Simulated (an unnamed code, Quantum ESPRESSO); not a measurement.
# Monolayer T-MoS2: surface electronic structure

Aim: the bands that angle-resolved photoemission would see on monolayer T-MoS2, and the vacuum level.

Main program and level: the unnamed code and Quantum ESPRESSO 7.5; DFT, PBEsol, plane-wave PAW, default files, scalar-relativistic, in the first sound run; inputs show where later runs differ.

The database entry behind the starting cell has ideal inner coordinates that were not refined, so it need not match the best structure at ambient conditions.

## Step 1: Starting point

It takes space group R-3m (No. 166, trigonal). Conventional cell: a = 3.171 Å, b = 3.171 Å, c = 18.345 Å, α = 90.00°, β = 90.00°, γ = 120.00°. Mo has 6 S at 2.39 Å nearest. Nearest to S lie 3 Mo at 2.39 Å. Farther neighbours and most contacts between anions are not listed.

## Step 2: The crystal that the slab is cut from

The crystal itself, as given and without relaxation, is the reference for what the surface changes.

File input.yaml:

```yaml
crystal:
  lattice:
    - [1.5855, 0.9153888518, 6.1149966667]
    - [-1.5855, 0.9153888518, 6.1149966667]
    - [0.0, -1.8307777036, 6.1149966667]
  atoms:
    - { symbol: Mo, position: [0.0, 0.0, 0.0] }
    - { symbol: S, position: [0.25, 0.25, 0.25] }
    - { symbol: S, position: [0.75, 0.75, 0.75] }
kpoints:
  mp_grid: { grid: [8, 8, 8] }
scf:
  occupations: { method: fermi_dirac, width: 0.02 }
  n_extra_bands: 4
hamiltonian:
  xc: pbesol
  pseudopotentials: { kind: paw }
output:
  forces: true
  stress: true
```

Command:

```sh
$ dft run input.yaml --threads 4 --pin off --max-ram 12288MiB --backend cpu --events-out ev --progress --plain --runs-dir out
```

Numbers of over 12 decimals in the logs are rounded to 6 here.

What it wrote:

```text
basis.fft_grid_basis auto: the FFT boxes are laid along the combinations [[1, 0, -1], [0, 1, -1], [0, 0, 1]] of the cell's own vectors, 3.171, 3.171 and 6.383 Å long. The dense box has 24×24×45 points. Along the cell's own vectors, as sized, it would have 45×45×45, 3.52 times as many. Of the 12 symmetry operations that the crystal satisfies within crystal.symmetry.tolerance (time reversal apart; of a slab, those that [...]
scf.n_extra_bands = 4 over 13 filled bands (N_el = 26.0): the run solves 17 bands
Engine: dft, x86_64-unknown-linux-gnu
Pseudopotentials: kind: paw
Pseudopotential: Mo, paw, valence charge 14, recommended cutoff 420 eV (normal), Mo.paw
Pseudopotential: S, paw, valence charge 6, recommended cutoff 420 eV (normal), S.paw
Functional definition: PBEsol
  exchange = pbesol_x
  correlation = pbesol_c
Crystal: 3 atoms, lattice volume = 53.250 Å³
Basis set: ecut = 420 eV, 1023 PW (Γ), FFT grids on a1−a3, a2−a3, a3, exchange–correlation on 48×48×90 points (8 copies of the dense FFT grid, shifted against one another)
Bands: 17, of which v1, the nominal top of the filled ones, is band 13 counted from 1 (12 counted from 0)
Symmetry: 12 space group operations
Space group: R-3m (ITA 166), of the structure as read, at distance tolerance 3.8e-5 Å
k-points: 65 of 512
Non-local potential: Mo, projectors of the file, l = 0: 3, l = 1: 2, l = 2: 2, l = 3: 1
Non-local potential: S, projectors of the file, l = 0: 2, l = 1: 2, l = 2: 2
PAW form: soft (Blöchl's): semilocal exchange-correlation on the pseudo side does not see the compensation charge
PAW frozen core: Mo, regenerated for the run's functional, and the local potential with it (the file was generated under x = pbe(κ = 0.804, μ = 0.219515), c = pbe(β = 0.066725))
PAW frozen core: S, regenerated for the run's functional, and the local potential with it (the file was generated under x = pbe(κ = 0.804, μ = 0.219515), c = pbe(β = 0.066725))
PAW one-centre angular grid: Mo, 590 points (default); XC on 64 Gauss nodes
PAW one-centre angular grid: S, 110 points (default); XC on 64 Gauss nodes
Initial density: superposition of atomic densities (neutral atoms: chi_scale 0, normalization atom), corrected by the library's trained network
Initial wavefunctions: pseudopotential atomic-orbital guess
Functional: x = pbesol(κ = 0.804, μ = 0.123457), c = pbesol(β = 0.046)
SCF iter   1: F=—  HF=-6669.302458 eV  |F-HF|=—  |Δ(HF+E_count)|=         —  Δρ=7.05e-3  dr2=1.79e-2  ethr=1.77e-3  ⟨swp⟩=6.1  Hψ=6251  notcnv=0
preconditioner: auto → LDOS  [metal: Δε(μ)=0.045 eV  Ē_g=8.111 eV  σ=0.020 eV  W_gap=0.49  n_scr=16 (ndim 8)  ℏωp=21.6 eV  f_vac=0.014  D(μ)=1.45/eV (n_scr^D=4)  β→1.0]
SCF iter   2: F=—  HF=-6669.299038 eV  |F-HF|=—  |Δ(HF+E_count)|=   3.42e-3  Δρ=2.97e-3  dr2=5.08e-3  ethr=6.90e-5  ⟨swp⟩=2.5  Hψ=2595  notcnv=0
SCF iter   3: F=—  HF=-6669.297499 eV  |F-HF|=—  |Δ(HF+E_count)|=   1.54e-3  Δρ=4.74e-4  dr2=1.66e-4  ethr=1.95e-5  ⟨swp⟩=2.6  Hψ=2113  notcnv=0
SCF iter   4: F=—  HF=-6669.297463 eV  |F-HF|=—  |Δ(HF+E_count)|=   3.66e-5  Δρ=1.45e-4  dr2=9.37e-6  ethr=6.39e-7  ⟨swp⟩=2.3  Hψ=1702  notcnv=0
SCF iter   5: F=—  HF=-6669.297458 eV  |F-HF|=—  |Δ(HF+E_count)|=   4.37e-6  Δρ=2.30e-5  dr2=3.19e-7  ethr=3.61e-8  ⟨swp⟩=2.6  Hψ=1829  notcnv=0
SCF iter   6: F=-6669.297458 eV  HF=-6669.297458 eV  |F-HF|=6.18e-9  |Δ(HF+E_count)|=   1.45e-7  Δρ=5.01e-6  dr2=1.56e-8  ethr=3.85e-10  ⟨swp⟩=4.9  Hψ=3882  notcnv=0
SCF 1 converged in 6 iterations: F = -6669.297458 eV  dr2 = 1.56e-8
  greatest PAW one-centre occupation: 0.999 electrons in one spin orbital (limit 2), on the Mo atom at site 0 (counted from 0), in its partial waves of l = 0
SCF converged after 6 iterations
Free energy (F): -6669.297458 eV
Harris-Foulkes:  -6669.297458 eV  (|F-HF|=6.18e-9)
Internal energy: -6669.295405 eV  (E = F + TS)
E sigma→0 (E₀):  -6669.296432 eV
Entropy (-TS):   -0.002054 eV (-0.685 meV/atom)
Fermi energy:    11.103649 eV
--- Per-component energies (eV) ---
  E_band       = -156.715764
  E_kinetic    = 657.372316
  E_local      = -1979.843530  (includes V_loc(G=0)·N_el)
  E_nonlocal   = 201.843480
  E_hartree    = 761.758266
  E_xc         = -375.748298
  E_vxc        = -404.676432  (∫ρ·V_xc dr)
  E_paw        = -4312.070423  (= ΣΔE_a)
  E_vpaw       = -154.931193  (= ΣTr[D̂ρ^β])
  E_aug_tail   = 0.000035  (compensation charges beyond the density's cutoff)
  E_ewald      = -1622.940449
  E_core_change = 0.333198  (= ΣΔE_core)
  E_smearing   = -0.002054  (= −TS)
  E_closure    = -0.000000  (closes the sum)
  Σ components = -6669.297458   (vs F -6669.297458, Δ=0.00e0)
--- Forces (eV/Å), atoms counted from 1 ---
  atom   1  Mo    -0.00000000     0.00000000    -0.00000000
  atom   2  S      0.00000000    -0.00000000    -0.75208264
  atom   3  S     -0.00000000     0.00000000     0.75208264
  max |Σ_I F_I| component: 1.32e-30 eV/Å
--- Stress (GPa, compression-positive) ---
        1.300374       0.000000       0.000000
        0.000000       1.300374      -0.000000
        0.000000      -0.000000       6.055055
  P = ⅓ Tr σ = 2.8853 GPa (28.853 kbar)
```

Wall time 1.5 s (4 threads of Intel Xeon 6975P-C (Granite Rapids), shared host); peak memory 0.43 GiB.

Numbers from this step:

| Item | Value |
| --- | --- |
| free energy | -6669.2975 eV |
| energy at zero smearing | -6669.2964 eV |
| smearing term TS | 0.002054 eV |
| Fermi energy | 11.10 eV |
| symmetry operations | 12 |
| pressure | 2.885 GPa |

The largest force, 0.75 eV/Å, shows that the atoms would still move at this level, mesh and basis. At 2.9 GPa the cell is away from the equilibrium volume of this level: left free, it would expand.

## Step 3: Relaxation

System of this step: MoS2. The cell holds 3 atoms: 2 S and 1 Mo. Cell: a = 3.171 Å, b = 3.171 Å, c = 18.057 Å, α = 90.0°, β = 90.0°, γ = 120.0°. It derives from MoS2. How the cell was made: sheets cut from a layered crystal; 1 sheet. Regions: L1, 1 atom (1 S); L2, 1 atom (1 Mo); L3, 1 atom (1 S). Vacuum lies along c.

The cut or typed positions aren't at rest, and spectra shift with geometry, so the relaxation comes first. A dispersion term is on.

File input.yaml:

```yaml
crystal:
  lattice:
    - [3.171, 0.0, 0.0]
    - [-1.5855, 2.746166555, 0.0]
    - [0.0, 0.0, 18.0574983333]
  atoms:
    - { symbol: S, position: [0.333333333, 0.666666667, 0.584660075] }
    - { symbol: Mo, position: [0.666666667, 0.333333333, 0.5] }
    - { symbol: S, position: [0.0, 0.0, 0.415339925] }
kpoints:
  mp_grid: { grid: [12, 12, 1] }
scf:
  occupations: { method: fermi_dirac, width: 0.02 }
  n_extra_bands: 8
hamiltonian:
  xc: pbesol
  pseudopotentials: { kind: paw }
  dispersion: d3bj
output:
  forces: true
  write_potential: true
  volumetric_format: []
relax:
  f_tol: 0.03
  max_steps: 45
```

What it wrote:

```text
[...]
Crystal: 3 atoms, lattice volume = 157.246 Å³
Basis set: ecut = 420 eV, 3049 PW (Γ), exchange–correlation on 48×48×250 points (8 copies of the dense FFT grid, shifted against one another)
Bands: 21, of which v1, the nominal top of the filled ones, is band 13 counted from 1 (12 counted from 0)
Symmetry: 12 space group operations
[...]
k-points: 19 of 144
[...]
SCF iter   1: F=—  HF=-6669.973376 eV  |F-HF|=—  |Δ(HF+E_count)|=         —  Δρ=4.97e-3  dr2=3.41e-2  ethr=1.77e-3  ⟨swp⟩=9.9  Hψ=2880  notcnv=0  defer=1
[...]
SCF iter   6: F=-6669.966731 eV  HF=-6669.966731 eV  |F-HF|=8.95e-8  |Δ(HF+E_count)|=   1.07e-6  Δρ=3.01e-6  dr2=1.24e-8  ethr=1.23e-9  ⟨swp⟩=9.2  Hψ=2763  notcnv=0
SCF 1 converged in 6 iterations: F = -6669.966731 eV  dr2 = 1.24e-8
[...]
relax step   1: F+E_penalty+E_count = -6669.96673142 eV  Δ(F+E_penalty+E_count) = +0.000e0 eV  max|allowed force component| = 6.636e-1 eV/Å  Δτ_max = 0.0000 Å  (6 SCF iters, dr2 threshold 2.25e-5 eV, accepted)
[...]
iter 1 solved again at ethr=6.78e-5 eV; its pass at ethr=3.10e-3 eV (dr2=1.76e-2 eV) is discarded
[...]
SCF iter   4: F=-6669.992573 eV  HF=-6669.992575 eV  |F-HF|=1.63e-6  |Δ(HF+E_count)|=   1.80e-6  Δρ=3.78e-5  dr2=2.95e-6  ethr=1.06e-7  ⟨swp⟩=12.9  Hψ=3398  notcnv=0
SCF 2 converged in 4 iterations: F = -6669.992573 eV  dr2 = 2.95e-6
  Residual-converged pass: ⟨swp⟩=1.0  Hψ=475  notcnv=0  max |occ|·‖R‖ = 7.0e-9 eV (tolerance 1.0e-8 eV)  dr2=2.95e-6  dr2_onsite=7.63e-8  max |Δocc| = 1.8e-11
relax step   2: F+E_penalty+E_count = -6669.99257311 eV  Δ(F+E_penalty+E_count) = -2.584e-2 eV  max|allowed force component| = 1.208e-1 eV/Å  Δτ_max = 0.0487 Å  (4 SCF iters, dr2 threshold 2.75e-5 eV, accepted)
SCF iter   1: F=—  HF=-6669.993757 eV  |F-HF|=—  |Δ(HF+E_count)|=         —  Δρ=3.58e-4  dr2=4.08e-4  ethr=1.68e-5  ⟨swp⟩=3.2  Hψ=1015  notcnv=0  defer=49
[...]
SCF iter   4: F=-6669.993522 eV  HF=-6669.993522 eV  |F-HF|=4.04e-8  |Δ(HF+E_count)|=   1.29e-7  Δρ=5.72e-6  dr2=6.83e-8  ethr=3.51e-9  ⟨swp⟩=12.0  Hψ=2828  notcnv=0
SCF 3 converged in 4 iterations: F = -6669.993522 eV  dr2 = 6.83e-8
relax step   3: F+E_penalty+E_count = -6669.99352217 eV  Δ(F+E_penalty+E_count) = -9.491e-4 eV  max|allowed force component| = 9.262e-4 eV/Å  Δτ_max = 0.0079 Å  (4 SCF iters, dr2 threshold 9.12e-7 eV, accepted)
[...]
SCF iter   2: F=-6669.993522 eV  HF=-6669.993522 eV  |F-HF|=1.49e-8  |Δ(HF+E_count)|=   3.71e-5  Δρ=1.72e-6  dr2=3.80e-9  ethr=2.53e-10  ⟨swp⟩=10.0  Hψ=2394  notcnv=0
SCF 4 converged in 2 iterations: F = -6669.993522 eV  dr2 = 3.80e-9
relax step   4: F+E_penalty+E_count = -6669.99352221 eV  Δ(F+E_penalty+E_count) = -4.087e-8 eV  max|allowed force component| = 1.002e-3 eV/Å  Δτ_max = 0.0000 Å  (2 SCF iters, accepted)
NSCF: frozen V_eff on 19 k-points
the band table was solved once a step of the walk had ended and its energy, with any forces and stress, was formed, with the checks that follow a solve (3604 applications of the Hamiltonian). They found nothing against the state; the energy, forces and stress were not computed again (output.eigenvalues in the input reference)
WARN: The input density's exchange-correlation potential varies sharply where the density is thin. Do not read a vacuum level from v_tot or v_xc, or from such a field of the output density. On a cell that repeats whose density bears no net charge and no dipole along the vacuum's axis use v_es (v_loc + v_h of the components); under efield.dipole_correction with no amplitude use v_es + v_field, which holds any external [...]
SCF converged after 2 iterations
Free energy (F): -6669.993522 eV
[...]
Internal energy: -6669.991195 eV  (E = F + TS)
E sigma→0 (E₀):  -6669.992358 eV
Entropy (-TS):   -0.002327 eV (-0.776 meV/atom)
Fermi energy:    0.396785 eV
[...]
--- Forces (eV/Å), atoms counted from 1 ---
  atom   1  S      0.00000000    -0.00000000     0.00100219
  atom   2  Mo    -0.00000000    -0.00000000     0.00000000
  atom   3  S      0.00000000     0.00000000    -0.00100219
  max |Σ_I F_I| component: 6.94e-18 eV/Å
--- Band table (eV; the first three rows and the last of 19) ---
  k-point 0: bands = [... 9 lower, -2.6012, -0.5667, -0.5667, -0.5332, 0.1899, 0.1899, 3.6838, 3.6838, ... 4 higher]
  k-point 1: bands = [... 9 lower, -2.2628, -1.2230, -0.9585, -0.5683, 0.4276, 0.5662, 3.3061, 3.6209, ... 4 higher]
  k-point 2: bands = [... 9 lower, -2.6205, -1.8094, -1.4301, -0.7108, 0.7008, 0.9982, 2.8061, 3.5473, ... 4 higher]
  k-point 18: bands = [... 9 lower, -3.5217, -3.5217, -3.3951, 0.8935, 0.8935, 1.1964, 3.6518, 3.6518, ... 4 higher]
--- Relaxed structure (4 steps of the walk, 4 accepted, 0 SCFs on fresh bases) ---
  F+E_penalty+E_count = -6669.99352221 eV   max|allowed force component| = 1.002e-3 eV/Å
  atoms:
    - { symbol: S, position: [0.333333, 0.666667, 0.586921] }
    - { symbol: Mo, position: [0.666667, 0.333333, 0.5] }
    - { symbol: S, position: [-9.528732418530996e-19, 0, 0.413079] }
```

The job ended after 1.8 s (4 threads; peak memory 0.56 GiB).

The steps of the relaxation:

```
step  energy less that of the first step (eV)  largest force component (eV/Å)
   1                                   0.0000                          0.6636
   2                                  -0.0258                          0.1208
   3                                  -0.0268                          0.0009
   4                                  -0.0268                          0.0010
```

The run keeps the 12 symmetry operations that it works with, so distortions that break them were not tested.

The atoms that moved most (Å):

```
atom     dx     dy      dz  length
  S1  0.000  0.000   0.041   0.041
  S3  0.000  0.000  -0.041   0.041
```

The relaxed structure:

```xyz
3
Lattice="3.1710 0.0000 0.0000 -1.5855 2.7462 0.0000 0.0000 0.0000 18.0575" Properties=species:S:1:pos:R:3
S     0.0000    1.8308   10.5983
Mo    1.5855    0.9154    9.0287
S     0.0000    0.0000    7.4592
```

Numbers from this step:

| Property | Result |
| --- | --- |
| free energy | -6669.9935 eV |
| energy at zero smearing | -6669.9924 eV |
| smearing term TS | 0.002327 eV |
| Fermi energy | 0.3968 eV |
| work function, upper face | 5.116 eV |
| work function, lower face | 5.116 eV |

The relaxation ends 8.9 meV an atom lower, with a largest force component of 0.0010 eV/Å.

## Step 4: Bands by layer

The main run: bands along the zone's path, the projected DOS and the planar potential.

File input.yaml:

```yaml
crystal:
  lattice:
    - [3.1709999998, 0.0, 0.0]
    - [-1.5854999999, 2.7461665552, 0.0]
    - [0.0, 0.0, 18.0574983333]
  atoms:
    - { symbol: S, position: [0.3333333333, 0.6666666667, 0.5869208369] }
    - { symbol: Mo, position: [0.6666666667, 0.3333333333, 0.5] }
    - { symbol: S, position: [0.0, 0.0, 0.4130791631] }
kpoints:
  mp_grid: { grid: [12, 12, 1] }
scf:
  occupations: { method: fermi_dirac, width: 0.02 }
  n_extra_bands: 8
hamiltonian:
  xc: pbesol
  pseudopotentials: { kind: paw }
output:
  forces: true
  write_potential: true
  volumetric_format: []
  efg: { contact_densities: true }
  dos:
    projected: true
    de: 0.05
    e_range: [-30, 12]
    method: { smearing: { sigma: 0.12, scheme: gaussian } }
  eigenstates:
    kpoints:
      - [0.33333333, 0.33333333, 0.0]
      - [0.31666667, 0.31666667, 0.0]
      - [0.3, 0.3, 0.0]
      - [0.28333333, 0.28333333, 0.0]
      - [0.26666667, 0.26666667, 0.0]
      - [0.25, 0.25, 0.0]
      # [... 40 more points ...]
      - [0.36666667, 0.26666667, 0.0]
      - [0.35, 0.3, 0.0]
    e_range: [-8.0, 6.0]
    unfold:
      supercell_matrix: [[1, 0, 0], [0, 1, 0], [0, 0, 1]]
      layers:
        axis: 3
        edges: [0.191564, 0.434809, 0.466773, 0.533227, 0.56519, 0.808436]
```

What it wrote:

```text
[...]
Mo: output.efg is read without spin–orbit coupling, which moves field gradients at and beside such atoms by some per cent and up to a factor of two; PAW files take it under magnetization.noncollinear and magnetization.spin_orbit
[...]
Crystal: 3 atoms, lattice volume = 157.246 Å³
Basis set: ecut = 420 eV, 3049 PW (Γ), exchange–correlation on 48×48×250 points (8 copies of the dense FFT grid, shifted against one another)
Bands: 21, of which v1, the nominal top of the filled ones, is band 13 counted from 1 (12 counted from 0)
Symmetry: 12 space group operations
[...]
k-points: 19 of 144
[...]
SCF iter   1: F=—  HF=-6669.273763 eV  |F-HF|=—  |Δ(HF+E_count)|=         —  Δρ=4.25e-3  dr2=2.43e-2  ethr=1.77e-3  ⟨swp⟩=9.9  Hψ=2845  notcnv=0
[...]
SCF iter   6: F=-6669.269979 eV  HF=-6669.269979 eV  |F-HF|=1.08e-8  |Δ(HF+E_count)|=   2.32e-7  Δρ=2.52e-6  dr2=1.88e-8  ethr=3.18e-10  ⟨swp⟩=12.4  Hψ=2897  notcnv=0
SCF 1 converged in 6 iterations: F = -6669.269979 eV  dr2 = 1.88e-8
[...]
SCF converged after 6 iterations
Free energy (F): -6669.269979 eV
[...]
Internal energy: -6669.267652 eV  (E = F + TS)
E sigma→0 (E₀):  -6669.268816 eV
Entropy (-TS):   -0.002327 eV (-0.776 meV/atom)
Fermi energy:    0.396690 eV
[...]
--- Forces (eV/Å), atoms counted from 1 ---
  atom   1  S     -0.00000000     0.00000000     0.05155312
  atom   2  Mo    -0.00000000    -0.00000000     0.00000000
  atom   3  S      0.00000000    -0.00000000    -0.05155312
  max |Σ_I F_I| component: 9.25e-18 eV/Å
--- PAW observables at the nuclei: V_zz in 10²¹ V/m², potentials from the cell's mean, atoms counted from 1 ---
  atom   1  S  V_zz =    -6.106507   η = 0.0000   by run symmetry: allowed
            electrostatic potential = -1624.969311 V   contact ρ = 19704.519870 e/Å³
  atom   2  Mo V_zz =   -10.565171   η = 0.0000   by run symmetry: allowed
            electrostatic potential = -6339.551135 V   contact ρ = 594305.160002 e/Å³
  atom   3  S  V_zz =    -6.106507   η = 0.0000   by run symmetry: allowed
            electrostatic potential = -1624.969311 V   contact ρ = 19704.519870 e/Å³
--- Band table (eV; the first three rows and the last of 19) ---
  k-point 0: bands = [... 9 lower, -2.6013, -0.5668, -0.5668, -0.5333, 0.1899, 0.1899, 3.6837, 3.6837, ... 4 higher]
  k-point 1: bands = [... 9 lower, -2.2629, -1.2231, -0.9587, -0.5684, 0.4275, 0.5661, 3.3060, 3.6208, ... 4 higher]
  k-point 2: bands = [... 9 lower, -2.6205, -1.8094, -1.4302, -0.7109, 0.7007, 0.9981, 2.8060, 3.5472, ... 4 higher]
  k-point 18: bands = [... 9 lower, -3.5218, -3.5218, -3.3952, 0.8934, 0.8934, 1.1963, 3.6517, 3.6517, ... 4 higher]
```

Elapsed: 2.2 s, on 4 threads; peak memory 0.57 GiB.

Numbers from this step:

```yaml
free_energy: -6669.2700 eV
energy_at_zero_smearing: -6669.2688 eV
fermi_energy: 0.3967 eV
zero_of_energy: Fermi level
share_of_occupied_states_in_no_projected_shell: 0.011 of the occupied states in the window
dos_at_the_fermi_level: 1.854 states/eV/cell
```

A(k,E), total over k along the path and E. Zero: Fermi level.

Ten even steps from '0' (0.0 eV⁻¹) to '9' (5.7 eV⁻¹), each cell a mean:
```
510000320336564222353100220015
021000146420002211200000012320
001333100000000021000000000000
002332000000000000000222223100
120001210000000000144422233331
720000013200000245421000000136
145433332364146320000000000031
000132000001520000000000000300
000000233336973210000000022000
000000000033034212200111300000
000000132320001343356532000000
000012101520002322310001300000
000210034013331120012332243100
123003530000000011000000012221
843343012234553234333323212668
014541110031003101113310013300
021002402200000132420023321120
622245352000000002123232232225
444320002210000221132000000044
000000000022332000001300001200
000000000000000000000023221000
000000000000000000000000000000
```
Columns: k along the path (Å⁻¹) from 0 to 3.13; rows upwards: E (eV) from -7.7 to 3.36.

A(k,E), top over k along the path and E. Zero: Fermi level.

Ten even steps from '0' (0.00 eV⁻¹) to '9' (1.36 eV⁻¹), each cell a mean:
```
300000210348785333353101220003
021000046430002311200000012210
001232100000000021000000000000
000001000000000000000110000000
000000110000000000022100000100
310000013200000234310000000013
023333333375257320000000000021
000011000002830000000000000200
000000112223442210000000022000
000000000022022112100122300000
000000243320001343356542000000
000024101530002423420001300000
000320034013331110024433353100
134003530000000011000000013232
953443012112221123222222212779
025641110020002001213310013310
031002401100000122420023321120
732245351000000002124343443337
554320001210000221122000000144
000000000022222000001300001300
000000000000000000000023331000
000000000000000000000000000000
```
Columns: k along the path (Å⁻¹) from 0 to 3.13; rows upwards: E (eV) from -7.7 to 3.36.

(Continued in part 2 of 5.)

[Logs are printed without paths, hosts, clocks, repeated set-up lines and the standing remarks that a program may print on its own settings, such as how far it seeks lower states.]

[Hosts, paths, dates, database ids (printed as entryN), source tags and the programs' standing remarks are cut or masked in the printed files.]

[Maps of the electrostatic potential energy from the unnamed code leave out the sawtooth potential of an applied field or a dipole correction, so their vacuum need not be flat; work functions include it.]
